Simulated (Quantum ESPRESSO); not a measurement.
# How the form of the Hubbard term moves the magnetism of GdIn, part 2 of 3

Aim: see how far moments and order energies of GdIn move with the form of the Hubbard term, and what each rung costs.

Quantum ESPRESSO 7.5; PBE with U = 6 eV on Gd f (atomic projectors); plane waves with SSSP 1.3 efficiency PBE potentials, no spin-orbit coupling (settings of the first rung).

So far, largest spin moment in the atom's sphere (μB): step 2 (rung 1, start ferro +) 7.24; step 3 (rung 1, start antiferro q=(1/2,1/2,1/2) +-) 7.18; step 4 (rung 2, start ferro +) 7.24; step 5 (rung 2, start antiferro q=(1/2,1/2,1/2) +-) 7.18.

## Step 6: Rung 3, start ferro +

Level of this step: PBE with U = 6 eV on Gd f (ortho-atomic projectors); plane waves with SSSP 1.3 efficiency PBE potentials, no spin-orbit coupling (Quantum ESPRESSO).

The input, pw.in:

```
&CONTROL
  calculation = 'scf'
  prefix = 'pwscf'
  outdir = './tmp'
  pseudo_dir = './pseudo'
  disk_io = 'nowf'
  tprnfor = .true.
  tstress = .true.
/
&SYSTEM
  ibrav = 0
  celldm(1) = 8
  nat = 2
  ntyp = 2
  ecutwfc = 50
  ecutrho = 400
  nbnd = 26
  occupations = 'smearing'
  smearing = 'fd'
  degauss = 0.00734986
  nspin = 2
  starting_magnetization(1) = 0.3889
  starting_magnetization(2) = 0
/
&ELECTRONS
  conv_thr = 4d-09
  electron_maxstep = 150
  mixing_beta = 0.3
/
ATOMIC_SPECIES
Gd    157.2500 Gd.paw.z_18.atompaw.wentzcovitch.v1.2.upf
In    114.8180 In.pbe-dn-rrkjus_psl.0.2.2.UPF
CELL_PARAMETERS alat
   0.9047063821646    0.0000000000000    0.0000000000000
   0.0000000000000    0.9047063821646    0.0000000000000
   0.0000000000000    0.0000000000000    0.9047063821646
ATOMIC_POSITIONS crystal
Gd      0.0000000000    0.0000000000    0.0000000000
In      0.5000000000    0.5000000000    0.5000000000
K_POINTS automatic
8 8 8 0 0 0
HUBBARD {ortho-atomic}
U Gd-4f 6.0000
```

The run is started by

```console
> OMP_NUM_THREADS=1 mpirun -n 4 pw.x -nk 4 -in pw.in > pw.out
```

The program printed:

```text
     [... lines left out ...]
Program PWSCF v.7.5 starts
     [... lines left out ...]
     number of atoms/cell      =            2
     [... lines left out ...]
     number of electrons       =        31.00
     number of Kohn-Sham states=           26
     kinetic-energy cutoff     =      50.0000  Ry
     charge density cutoff     =     400.0000  Ry
     scf convergence threshold =      4.0E-09
     [... lines left out ...]
     48 Sym. Ops., with inversion, found
     [... lines left out ...]
     number of k points=    35  Fermi-Dirac smearing, width (Ry)=  0.0073
     [... lines left out ...]
     iteration # 13     ecut=    50.00 Ry     beta= 0.30
     [... lines left out ...]
     Magnetic moment per site  (integrated on atomic sphere of radius R)
     atom   1 (R=0.323)  charge= 16.0161  magn=  7.2442
     atom   2 (R=0.323)  charge= 11.9534  magn= -0.0376
     [... lines left out ...]
     Tr[ns(  1)] (up, down, total) =   6.96616  0.01621  6.98237
     [... lines left out ...]
     the Fermi energy is    12.1443 ev
!    total energy              =    -828.89586614 Ry
     estimated scf accuracy    <          9.5E-10 Ry
     smearing contrib. (-TS)   =      -0.00343139 Ry
     [... lines left out ...]
     total magnetization       =     7.39 Bohr mag/cell
     absolute magnetization    =     7.49 Bohr mag/cell
     convergence has been achieved in  13 iterations
     [... lines left out ...]
     Total force =     0.000000     Total SCF correction =     0.000000
     [... lines left out ...]
          total   stress  (Ry/bohr**3)                   (kbar)     P=      -57.85
     [... lines left out ...]
```

Run time: 37 s. Hardware: 4 MPI ranks of Intel Xeon Platinum 8488C (Sapphire Rapids), shared host; peak memory 0.88 GiB; 2.5 min of CPU time.

Read from the output:

```
magnetization  : 7.394 μB
final state    : ferromagnetic
largest moment : 7.244 μB
```

## Step 7: Rung 3, start antiferro q=(1/2,1/2,1/2) +-

The input, pw.in:

```
&CONTROL
  calculation = 'scf'
  prefix = 'pwscf'
  outdir = './tmp'
  pseudo_dir = './pseudo'
  disk_io = 'nowf'
  tprnfor = .true.
  tstress = .true.
/
&SYSTEM
  ibrav = 0
  celldm(1) = 8
  nat = 4
  ntyp = 3
  ecutwfc = 50
  ecutrho = 400
  nbnd = 41
  occupations = 'smearing'
  smearing = 'fd'
  degauss = 0.00734986
  nspin = 2
  starting_magnetization(1) = 0.3889
  starting_magnetization(2) = -0.3889
  starting_magnetization(3) = 0
/
&ELECTRONS
  conv_thr = 8d-09
  electron_maxstep = 150
  mixing_beta = 0.3
/
ATOMIC_SPECIES
Gd1   157.2500 Gd.paw.z_18.atompaw.wentzcovitch.v1.2.upf
Gd2   157.2500 Gd.paw.z_18.atompaw.wentzcovitch.v1.2.upf
In    114.8180 In.pbe-dn-rrkjus_psl.0.2.2.UPF
CELL_PARAMETERS alat
   1.8094127643292    0.0000000000000    0.0000000000000
   0.9047063821646    0.9047063821646    0.0000000000000
   0.9047063821646    0.0000000000000    0.9047063821646
ATOMIC_POSITIONS crystal
Gd1     0.0000000000    0.0000000000    0.0000000000
Gd2     0.5000000000    0.0000000000    0.0000000000
In      0.7500000000    0.5000000000    0.5000000000
In      0.2500000000    0.5000000000    0.5000000000
K_POINTS automatic
4 8 8 0 0 0
HUBBARD {ortho-atomic}
U Gd1-4f 6.0000
U Gd2-4f 6.0000
```

The program printed:

```text
     [... lines left out ...]
Program PWSCF v.7.5 starts
     [... lines left out ...]
     number of atoms/cell      =            4
     [... lines left out ...]
     number of electrons       =        62.00
     number of Kohn-Sham states=           41
     kinetic-energy cutoff     =      50.0000  Ry
     charge density cutoff     =     400.0000  Ry
     scf convergence threshold =      8.0E-09
     [... lines left out ...]
     48 Sym. Ops., with inversion, found
     [... lines left out ...]
     number of k points=    19  Fermi-Dirac smearing, width (Ry)=  0.0073
     [... lines left out ...]
     iteration # 13     ecut=    50.00 Ry     beta= 0.30
     [... lines left out ...]
     Magnetic moment per site  (integrated on atomic sphere of radius R)
     atom   1 (R=0.323)  charge= 16.0143  magn=  7.1823
     atom   2 (R=0.323)  charge= 16.0143  magn= -7.1824
     atom   3 (R=0.323)  charge= 11.9528  magn=  0.0000
     atom   4 (R=0.323)  charge= 11.9528  magn=  0.0000
     [... lines left out ...]
     Tr[ns(  1)] (up, down, total) =   6.96604  0.01541  6.98146
     [... lines left out ...]
     Tr[ns(  2)] (up, down, total) =   0.01542  6.96604  6.98146
     [... lines left out ...]
     the Fermi energy is    12.1042 ev
!    total energy              =   -1657.78979830 Ry
     estimated scf accuracy    <          5.4E-10 Ry
     smearing contrib. (-TS)   =      -0.00558520 Ry
     [... lines left out ...]
     total magnetization       =    -0.00 Bohr mag/cell
     absolute magnetization    =    14.69 Bohr mag/cell
     convergence has been achieved in  13 iterations
     [... lines left out ...]
     Total force =     0.000000     Total SCF correction =     0.000000
     [... lines left out ...]
          total   stress  (Ry/bohr**3)                   (kbar)     P=      -59.64
     [... lines left out ...]
```

Wall time 2 min (4 MPI ranks); peak memory 1.7 GiB.

Read from the output:

```
magnetization  : 0 μB
final state    : antiferromagnetic
largest moment : 7.182 μB
```

## Step 8: Rung 4, start ferro +

The input, pw.in:

```
&CONTROL
  calculation = 'scf'
  prefix = 'pwscf'
  outdir = './tmp'
  pseudo_dir = './pseudo'
  disk_io = 'nowf'
  tprnfor = .true.
  tstress = .true.
/
&SYSTEM
  ibrav = 0
  celldm(1) = 8
  nat = 2
  ntyp = 2
  ecutwfc = 50
  ecutrho = 400
  nbnd = 26
  occupations = 'smearing'
  smearing = 'fd'
  degauss = 0.00734986
  nspin = 2
  starting_magnetization(1) = 0.3889
  starting_magnetization(2) = 0
/
&ELECTRONS
  conv_thr = 4d-09
  electron_maxstep = 150
  mixing_beta = 0.3
/
ATOMIC_SPECIES
Gd    157.2500 Gd.paw.z_18.atompaw.wentzcovitch.v1.2.upf
In    114.8180 In.pbe-dn-rrkjus_psl.0.2.2.UPF
CELL_PARAMETERS alat
   0.9047063821646    0.0000000000000    0.0000000000000
   0.0000000000000    0.9047063821646    0.0000000000000
   0.0000000000000    0.0000000000000    0.9047063821646
ATOMIC_POSITIONS crystal
Gd      0.0000000000    0.0000000000    0.0000000000
In      0.5000000000    0.5000000000    0.5000000000
K_POINTS automatic
8 8 8 0 0 0
HUBBARD {atomic}
U Gd-4f 6.7000
J0 Gd-4f 0.7000
```

The program printed:

```text
     [... lines left out ...]
Program PWSCF v.7.5 starts
     [... lines left out ...]
     number of atoms/cell      =            2
     [... lines left out ...]
     number of electrons       =        31.00
     number of Kohn-Sham states=           26
     kinetic-energy cutoff     =      50.0000  Ry
     charge density cutoff     =     400.0000  Ry
     scf convergence threshold =      4.0E-09
     [... lines left out ...]
     48 Sym. Ops., with inversion, found
     [... lines left out ...]
     number of k points=    35  Fermi-Dirac smearing, width (Ry)=  0.0073
     [... lines left out ...]
     iteration # 13     ecut=    50.00 Ry     beta= 0.30
     [... lines left out ...]
     Magnetic moment per site  (integrated on atomic sphere of radius R)
     atom   1 (R=0.323)  charge= 16.0165  magn=  7.2483
     atom   2 (R=0.323)  charge= 11.9544  magn= -0.0380
     [... lines left out ...]
     Tr[ns(  1)] (up, down, total) =   7.01099  0.01163  7.02262
     [... lines left out ...]
     the Fermi energy is    12.1509 ev
!    total energy              =    -828.90572204 Ry
     estimated scf accuracy    <          7.4E-10 Ry
     smearing contrib. (-TS)   =      -0.00342780 Ry
     [... lines left out ...]
     total magnetization       =     7.39 Bohr mag/cell
     absolute magnetization    =     7.49 Bohr mag/cell
     convergence has been achieved in  13 iterations
     [... lines left out ...]
     Total force =     0.000000     Total SCF correction =     0.000000
     [... lines left out ...]
          total   stress  (Ry/bohr**3)                   (kbar)     P=        0.43
     [... lines left out ...]
```

Run time: 36 s. Hardware: 4 MPI ranks; peak memory 0.87 GiB; 2.4 min of CPU time.

Read from the output:

| Property | Result |
| --- | --- |
| magnetization | 7.392 μB |
| final state | ferromagnetic |
| largest moment | 7.248 μB |

## Step 9: Rung 4, start antiferro q=(1/2,1/2,1/2) +-

The input, pw.in:

```
&CONTROL
  calculation = 'scf'
  prefix = 'pwscf'
  outdir = './tmp'
  pseudo_dir = './pseudo'
  disk_io = 'nowf'
  tprnfor = .true.
  tstress = .true.
/
&SYSTEM
  ibrav = 0
  celldm(1) = 8
  nat = 4
  ntyp = 3
  ecutwfc = 50
  ecutrho = 400
  nbnd = 41
  occupations = 'smearing'
  smearing = 'fd'
  degauss = 0.00734986
  nspin = 2
  starting_magnetization(1) = 0.3889
  starting_magnetization(2) = -0.3889
  starting_magnetization(3) = 0
/
&ELECTRONS
  conv_thr = 8d-09
  electron_maxstep = 150
  mixing_beta = 0.3
/
ATOMIC_SPECIES
Gd1   157.2500 Gd.paw.z_18.atompaw.wentzcovitch.v1.2.upf
Gd2   157.2500 Gd.paw.z_18.atompaw.wentzcovitch.v1.2.upf
In    114.8180 In.pbe-dn-rrkjus_psl.0.2.2.UPF
CELL_PARAMETERS alat
   1.8094127643292    0.0000000000000    0.0000000000000
   0.9047063821646    0.9047063821646    0.0000000000000
   0.9047063821646    0.0000000000000    0.9047063821646
ATOMIC_POSITIONS crystal
Gd1     0.0000000000    0.0000000000    0.0000000000
Gd2     0.5000000000    0.0000000000    0.0000000000
In      0.7500000000    0.5000000000    0.5000000000
In      0.2500000000    0.5000000000    0.5000000000
K_POINTS automatic
4 8 8 0 0 0
HUBBARD {atomic}
U Gd1-4f 6.7000
J0 Gd1-4f 0.7000
U Gd2-4f 6.7000
J0 Gd2-4f 0.7000
```

The program printed:

```text
     [... lines left out ...]
Program PWSCF v.7.5 starts
     [... lines left out ...]
     number of atoms/cell      =            4
     [... lines left out ...]
     number of electrons       =        62.00
     number of Kohn-Sham states=           41
     kinetic-energy cutoff     =      50.0000  Ry
     charge density cutoff     =     400.0000  Ry
     scf convergence threshold =      8.0E-09
     [... lines left out ...]
     48 Sym. Ops., with inversion, found
     [... lines left out ...]
     number of k points=    19  Fermi-Dirac smearing, width (Ry)=  0.0073
     [... lines left out ...]
     iteration # 13     ecut=    50.00 Ry     beta= 0.30
     [... lines left out ...]
     Magnetic moment per site  (integrated on atomic sphere of radius R)
     atom   1 (R=0.323)  charge= 16.0148  magn=  7.1869
     atom   2 (R=0.323)  charge= 16.0148  magn= -7.1869
     atom   3 (R=0.323)  charge= 11.9538  magn=  0.0000
     atom   4 (R=0.323)  charge= 11.9538  magn=  0.0000
     [... lines left out ...]
     Tr[ns(  1)] (up, down, total) =   7.01100  0.01115  7.02215
     [... lines left out ...]
     Tr[ns(  2)] (up, down, total) =   0.01115  7.01100  7.02215
     [... lines left out ...]
     the Fermi energy is    12.1109 ev
!    total energy              =   -1657.80960561 Ry
     estimated scf accuracy    <          4.2E-09 Ry
     smearing contrib. (-TS)   =      -0.00555305 Ry
     [... lines left out ...]
     total magnetization       =    -0.00 Bohr mag/cell
     absolute magnetization    =    14.69 Bohr mag/cell
     convergence has been achieved in  13 iterations
     [... lines left out ...]
     Total force =     0.000000     Total SCF correction =     0.000000
     [... lines left out ...]
          total   stress  (Ry/bohr**3)                   (kbar)     P=       -0.77
     [... lines left out ...]
```

The job ended after 1.9 min (4 MPI ranks; peak memory 1.7 GiB; 7.4 min of CPU time).

Read from the output:

- magnetization: 0 μB
- final state: antiferromagnetic
- largest moment: 7.187 μB

## Step 10: Rung 5, start ferro +

The input, pw.in:

```
&CONTROL
  calculation = 'scf'
  prefix = 'pwscf'
  outdir = './tmp'
  pseudo_dir = './pseudo'
  disk_io = 'nowf'
/
&SYSTEM
  ibrav = 0
  celldm(1) = 8
  nat = 2
  ntyp = 2
  ecutwfc = 50
  ecutrho = 400
  nbnd = 26
  occupations = 'smearing'
  smearing = 'fd'
  degauss = 0.00734986
  nspin = 2
  starting_magnetization(1) = 0.3889
  starting_magnetization(2) = 0
/
&ELECTRONS
  conv_thr = 4d-09
  electron_maxstep = 150
  mixing_beta = 0.3
/
ATOMIC_SPECIES
Gd    157.2500 Gd.paw.z_18.atompaw.wentzcovitch.v1.2.upf
In    114.8180 In.pbe-dn-rrkjus_psl.0.2.2.UPF
CELL_PARAMETERS alat
   0.9047063821646    0.0000000000000    0.0000000000000
   0.0000000000000    0.9047063821646    0.0000000000000
   0.0000000000000    0.0000000000000    0.9047063821646
ATOMIC_POSITIONS crystal
Gd      0.0000000000    0.0000000000    0.0000000000
In      0.5000000000    0.5000000000    0.5000000000
K_POINTS automatic
8 8 8 0 0 0
HUBBARD {atomic}
U Gd-4f 6.7000
J Gd-4f 0.7000
```

The program printed:

```text
     [... lines left out ...]
Program PWSCF v.7.5 starts
     [... lines left out ...]
     number of atoms/cell      =            2
     [... lines left out ...]
     number of electrons       =        31.00
     number of Kohn-Sham states=           26
     kinetic-energy cutoff     =      50.0000  Ry
     charge density cutoff     =     400.0000  Ry
     scf convergence threshold =      4.0E-09
     [... lines left out ...]
     48 Sym. Ops., with inversion, found
     [... lines left out ...]
     number of k points=    35  Fermi-Dirac smearing, width (Ry)=  0.0073
     [... lines left out ...]
     iteration # 13     ecut=    50.00 Ry     beta= 0.30
     [... lines left out ...]
     Magnetic moment per site  (integrated on atomic sphere of radius R)
     atom   1 (R=0.323)  charge= 16.0169  magn=  7.2448
     atom   2 (R=0.323)  charge= 11.9546  magn= -0.0385
     [... lines left out ...]
     Tr[ns(  1)] (up, down, total) =   7.01099  0.01588  7.02688
     [... lines left out ...]
     the Fermi energy is    12.1489 ev
!    total energy              =    -828.90642166 Ry
     estimated scf accuracy    <          1.4E-09 Ry
     smearing contrib. (-TS)   =      -0.00340635 Ry
     [... lines left out ...]
     total magnetization       =     7.39 Bohr mag/cell
     absolute magnetization    =     7.49 Bohr mag/cell
     convergence has been achieved in  13 iterations
```

Wall time 33 s (4 MPI ranks); peak memory 0.88 GiB.

Read from the output:

```
magnetization  : 7.387 μB
final state    : ferromagnetic
largest moment : 7.245 μB
```

## Step 11: Rung 5, start antiferro q=(1/2,1/2,1/2) +-

The input, pw.in:

```
&CONTROL
  calculation = 'scf'
  prefix = 'pwscf'
  outdir = './tmp'
  pseudo_dir = './pseudo'
  disk_io = 'nowf'
/
&SYSTEM
  ibrav = 0
  celldm(1) = 8
  nat = 4
  ntyp = 3
  ecutwfc = 50
  ecutrho = 400
  nbnd = 41
  occupations = 'smearing'
  smearing = 'fd'
  degauss = 0.00734986
  nspin = 2
  starting_magnetization(1) = 0.3889
  starting_magnetization(2) = -0.3889
  starting_magnetization(3) = 0
/
&ELECTRONS
  conv_thr = 8d-09
  electron_maxstep = 150
  mixing_beta = 0.3
/
ATOMIC_SPECIES
Gd1   157.2500 Gd.paw.z_18.atompaw.wentzcovitch.v1.2.upf
Gd2   157.2500 Gd.paw.z_18.atompaw.wentzcovitch.v1.2.upf
In    114.8180 In.pbe-dn-rrkjus_psl.0.2.2.UPF
CELL_PARAMETERS alat
   1.8094127643292    0.0000000000000    0.0000000000000
   0.9047063821646    0.9047063821646    0.0000000000000
   0.9047063821646    0.0000000000000    0.9047063821646
ATOMIC_POSITIONS crystal
Gd1     0.0000000000    0.0000000000    0.0000000000
Gd2     0.5000000000    0.0000000000    0.0000000000
In      0.7500000000    0.5000000000    0.5000000000
In      0.2500000000    0.5000000000    0.5000000000
K_POINTS automatic
4 8 8 0 0 0
HUBBARD {atomic}
U Gd1-4f 6.7000
J Gd1-4f 0.7000
U Gd2-4f 6.7000
J Gd2-4f 0.7000
```

The program printed:

```text
     [... lines left out ...]
Program PWSCF v.7.5 starts
     [... lines left out ...]
     number of atoms/cell      =            4
     [... lines left out ...]
     number of electrons       =        62.00
     number of Kohn-Sham states=           41
     kinetic-energy cutoff     =      50.0000  Ry
     charge density cutoff     =     400.0000  Ry
     scf convergence threshold =      8.0E-09
     [... lines left out ...]
     48 Sym. Ops., with inversion, found
     [... lines left out ...]
     number of k points=    19  Fermi-Dirac smearing, width (Ry)=  0.0073
     [... lines left out ...]
     iteration # 12     ecut=    50.00 Ry     beta= 0.30
     [... lines left out ...]
     Magnetic moment per site  (integrated on atomic sphere of radius R)
     atom   1 (R=0.323)  charge= 16.0152  magn=  7.1836
     atom   2 (R=0.323)  charge= 16.0151  magn= -7.1837
     atom   3 (R=0.323)  charge= 11.9539  magn=  0.0000
     atom   4 (R=0.323)  charge= 11.9539  magn=  0.0000
     [... lines left out ...]
     Tr[ns(  1)] (up, down, total) =   7.01100  0.01510  7.02610
     [... lines left out ...]
     Tr[ns(  2)] (up, down, total) =   0.01510  7.01100  7.02610
     [... lines left out ...]
     the Fermi energy is    12.1089 ev
!    total energy              =   -1657.81094197 Ry
     estimated scf accuracy    <          1.5E-09 Ry
     smearing contrib. (-TS)   =      -0.00557377 Ry
     [... lines left out ...]
     total magnetization       =    -0.00 Bohr mag/cell
     absolute magnetization    =    14.68 Bohr mag/cell
     convergence has been achieved in  12 iterations
```

The job ended after 95 s (4 MPI ranks; peak memory 1.7 GiB; 6.3 min of CPU time).

Numbers from this step:

```yaml
magnetization: 0 μB
final_state: antiferromagnetic
largest_moment: 7.184 μB
```

(Continued in part 3 of 3.)

[Logs and program files are shortened in this print: banners, set-up blocks, solver, clock and traceback lines can be left out without a mark of their own.]

[Logs are printed without paths, hosts, clocks, repeated set-up lines and the standing remarks that a program may print on its own settings, such as how far it seeks lower states.]

[Hosts, paths, dates, database ids (printed as entryN), source tags and the programs' standing remarks are cut or masked in the printed files.]

[Where a cell is said to come from a database of computed structures, the database is the Materials Project.]
